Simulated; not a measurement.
# Eu in Fm-3m, not its usual structure: parallel and opposed starts

Does Eu in Fm-3m, not its usual structure prefer parallel or opposed moments?

Main program and level: unnamed code; r²SCAN with U = 3 eV on Eu f; plane-wave spin-polarised DFT, collinear, default PAW files, self-consistent single point.

Most raw output is cut from this account.

This is not the structure that Eu takes at ambient pressure and room temperature (bcc); it is a model or a phase of other conditions.

## 1. The structure

The structure is cubic, space group Fm-3m (No. 225). Conventional cell: a = 5.579 Å, b = 5.579 Å, c = 5.579 Å, α = 90.00°, β = 90.00°, γ = 90.00°. Nearest to Eu lie 12 Eu at 3.94 Å.

## 2. Run 1 (ferro +)

The first start has every moment pointing the same way.

File input.yaml:

```yaml
crystal:
  lattice:
    - [0.0, 2.7893026914, 2.7893026914]
    - [2.7893026914, 0.0, 2.7893026914]
    - [2.7893026914, 2.7893026914, 0.0]
  atoms:
    - { symbol: Eu, position: [0.0, 0.0, 0.0], spin: 7.0 }
magnetization:
  spin_polarized: true
kpoints:
  mp_grid: { grid: [10, 10, 10] }
hamiltonian:
  xc: r2scan
  hubbard: { sites: [{ species: Eu, l: f, u_eff: 3.0 }] }
scf:
  occupations: { method: fermi_dirac, width: 0.05 }
checkpoint:
  write: ground.run
  compress: false
  write_wavefunctions: false
  write_every: 100000
output:
  write_density: true
  write_potential: true
  elf: true
  volumetric_format: npy
```

Run with:

```bash
$ dft run input.yaml --threads 2 --pin off --max-ram 5120MiB --backend cpu --events-out ev --progress --plain --runs-dir out
```

Wall time 9.3 s (2 threads of Arm Neoverse V2, shared host); peak memory 0.5 GiB; 17 s of CPU time.

Site moment by atom:

```
atom  site moment (μB)
 Eu1              7.58
```

The run ends ferromagnetic, with moments up to 7.58 μB.

Spin density in the ac plane of the conventional cell at fractional y = 0.000, with atoms of Eu within 0.2 Å of it.

Ten even steps from '_' (0 e/Å³) to '@' (14 e/Å³), each cell a mean:
```
**::________________________==
..____________________________
______________________________
______________________________
______________________________
______________::..____________
____________--@@**..__________
____________::##==____________
______________..______________
______________________________
______________________________
______________________________
::__________________________..
@@--______________________..**
```
Columns run along a (5.6 Å), rows up along c (5.6 Å), edges of the conventional cell, whose origin can differ from the input's. Atoms in or near the plane, at fractional coordinates: Eu at (0.00, 0.00), Eu at (0.50, 0.50).

Valence density in the ac plane of the conventional cell at fractional y = 0.000, with atoms of Eu within 0.2 Å of it. It is the smooth field of the valence electrons, not physical close to the nuclei.

Ten steps, logarithmic in the rise over the least value, from '0' (0 e/Å³) to '9' (13 e/Å³), each cell a mean:
```
975200000001369
753100000000246
321000000000023
000000111000000
000002454310000
000014787520000
000025899731000
000025898630000
000013576420000
000001233200000
110000000000001
532000000000134
864100000000357
985200000001479
```
Columns run along a (5.6 Å), rows up along c (5.6 Å), edges of the conventional cell, whose origin can differ from the input's. Atoms in or near the plane, at fractional coordinates: Eu at (0.00, 0.00), Eu at (0.50, 0.50).

ELF in the ac plane of the conventional cell at fractional y = 0.000, with atoms of Eu within 0.2 Å of it. It is the smooth field of the valence electrons, not physical close to the nuclei.

Values, 14 rows by 15 columns, each cell a mean:
```
0.40 0.72 0.66 0.25 0.12 0.36 0.60 0.67 0.65 0.49 0.20 0.14 0.49 0.74 0.52
0.75 0.71 0.46 0.15 0.15 0.36 0.47 0.48 0.48 0.42 0.24 0.12 0.31 0.62 0.74
0.45 0.34 0.16 0.11 0.19 0.23 0.19 0.16 0.17 0.21 0.21 0.14 0.13 0.27 0.42
0.12 0.11 0.14 0.17 0.14 0.11 0.15 0.20 0.18 0.13 0.12 0.16 0.15 0.12 0.12
0.28 0.30 0.30 0.17 0.11 0.28 0.53 0.63 0.59 0.40 0.17 0.13 0.24 0.30 0.28
0.59 0.54 0.36 0.13 0.21 0.59 0.75 0.68 0.72 0.70 0.38 0.12 0.24 0.48 0.58
0.70 0.61 0.34 0.11 0.31 0.70 0.64 0.18 0.41 0.74 0.51 0.14 0.20 0.51 0.67
0.67 0.59 0.34 0.12 0.28 0.67 0.69 0.37 0.56 0.75 0.47 0.12 0.21 0.51 0.65
0.48 0.46 0.34 0.15 0.17 0.48 0.71 0.74 0.74 0.61 0.28 0.11 0.25 0.44 0.48
0.16 0.19 0.22 0.18 0.12 0.18 0.35 0.45 0.41 0.25 0.12 0.15 0.22 0.21 0.17
0.20 0.16 0.12 0.14 0.17 0.14 0.12 0.12 0.11 0.12 0.16 0.16 0.12 0.12 0.18
0.63 0.51 0.28 0.12 0.18 0.29 0.30 0.28 0.29 0.31 0.25 0.12 0.17 0.41 0.60
0.67 0.74 0.57 0.20 0.14 0.37 0.54 0.59 0.58 0.47 0.22 0.12 0.39 0.71 0.73
0.19 0.65 0.69 0.29 0.12 0.36 0.61 0.70 0.67 0.49 0.19 0.15 0.53 0.75 0.39
```
Columns run along a (5.6 Å), rows up along c (5.6 Å), edges of the conventional cell, whose origin can differ from the input's. Atoms in or near the plane, at fractional coordinates: Eu at (0.00, 0.00), Eu at (0.50, 0.50).

## 3. Start 2: antiferro q=(0,0,1/2) +−

Wavevectors q are in fractions of the reciprocal vectors of the first cell as typed.

Opposed moments come next; the k mesh has the same density, so that energies compare.

This order needs a doubled cell of 2 atoms.

input.yaml, the sections that differ from step 2:

```yaml
crystal:
  lattice:
    - [0.0, 2.7893026914, 2.7893026914]
    - [2.7893026914, 0.0, 2.7893026914]
    - [5.5786053828, 5.5786053828, 0.0]
  atoms:
    - { symbol: Eu, position: [0.0, 0.0, 0.0], spin: 7.0 }
    - { symbol: Eu, position: [0.0, 0.0, 0.5], spin: -7.0 }
kpoints:
  mp_grid: { grid: [10, 10, 5] }
# magnetization, hamiltonian, scf, checkpoint: as in step 2
# output: removed
```

The job ended after 27 s (2 threads; peak memory 0.8 GiB; 53 s of CPU time).

Site moment by atom:

```
atom  site moment (μB)
 Eu1              7.24
 Eu2             -7.24
```

The run ends antiferromagnetic, with moments up to 7.24 μB, 8.59 meV an atom above the first run in free energy.

## 4. Start 3: antiferro q=(0,1/2,1/2) +−

A self-consistent run from these starting moments shows which magnetic state they lead to.

The cell is doubled to 2 atoms to hold this order.

This run holds the same structure in another cell (b 3.945 → 7.889 Å, c 7.889 → 6.832 Å, α 60.0 → 30.0°, β 60.0 → 54.7°).

input.yaml, the sections that differ from step 3:

```yaml
crystal:
  lattice:
    - [0.0, 2.7893026914, 2.7893026914]
    - [5.5786053828, 0.0, 5.5786053828]
    - [5.5786053828, 2.7893026914, 2.7893026914]
  atoms:
    - { symbol: Eu, position: [0.0, 0.0, 0.0], spin: 7.0 }
    - { symbol: Eu, position: [0.0, 0.5, 0.0], spin: -7.0 }
kpoints:
  mp_grid: { grid: [10, 5, 10] }
# magnetization, hamiltonian, scf, checkpoint: as in step 3
```

Elapsed: 32 s, on 2 threads; peak memory 0.99 GiB; 62 s of CPU time.

Site moment by atom:

```
atom  site moment (μB)
 Eu1              7.08
 Eu2             -7.08
```

The run ends antiferromagnetic, with moments up to 7.08 μB, 79.9 meV an atom above the first run in free energy.

## 5. Energies of the orders

Lowest of the starts tried; no proof of the ground state. Ranking, by row:

```
               typed order        final state  order kept  energy over the lowest (meV an atom)  energy (meV a magnetic atom)  largest moment (μB)  net moment (μB a cell)  atoms
                   ferro +      ferromagnetic         yes                                     0                             0                7.583                   8.202      1
  antiferro q=(0,0,1/2) +-  antiferromagnetic         yes                                 8.588                         8.588                7.236                       0      2
antiferro q=(0,1/2,1/2) +-  antiferromagnetic         yes                                 79.89                         79.89                7.081                       0      2
```

## 6. What came out

* lowest state found: ferromagnetic (typed ferro +)
* largest site moment in that state: 7.58 μB
* net moment a cell in that state: 8.2 μB
* next state: antiferromagnetic, 8.59 meV a magnetic atom higher

What this shows: Of the runs that finished, the ferromagnetic state from the start «ferro +» lies lowest, with moments up to 7.58 μB, 8.6 meV a magnetic atom below the next, an antiferromagnetic state. These are free energies at a smearing of 0.05 eV; extrapolated to zero width the step to the next state is 7.29 meV a magnetic atom.

What this leaves open: Only free energies at a smearing of 0.05 eV are compared; with states at the Fermi level the differences shift at zero width. Only 3 distinct end states were reached, which is no proof of the ground state: further patterns and wavevectors are not in the ranking. The cell is a computed entry of a database, at its computed volume; whether it is the phase that this substance takes at low temperature was not checked, so the results belong to this structure alone. The 4f shell is half filled, so it carries no orbital moment to first order.

[Logs and program files are shortened in this print: banners, set-up blocks, solver, clock and traceback lines can be left out without a mark of their own.]

[Logs are printed without paths, hosts, clocks, repeated set-up lines and the standing remarks that a program may print on its own settings, such as how far it seeks lower states.]

[Hosts, paths, dates, database ids (printed as entryN), source tags and the programs' standing remarks are cut or masked in the printed files.]

[Where a cell is said to come from a database of computed structures, the database is the Materials Project.]
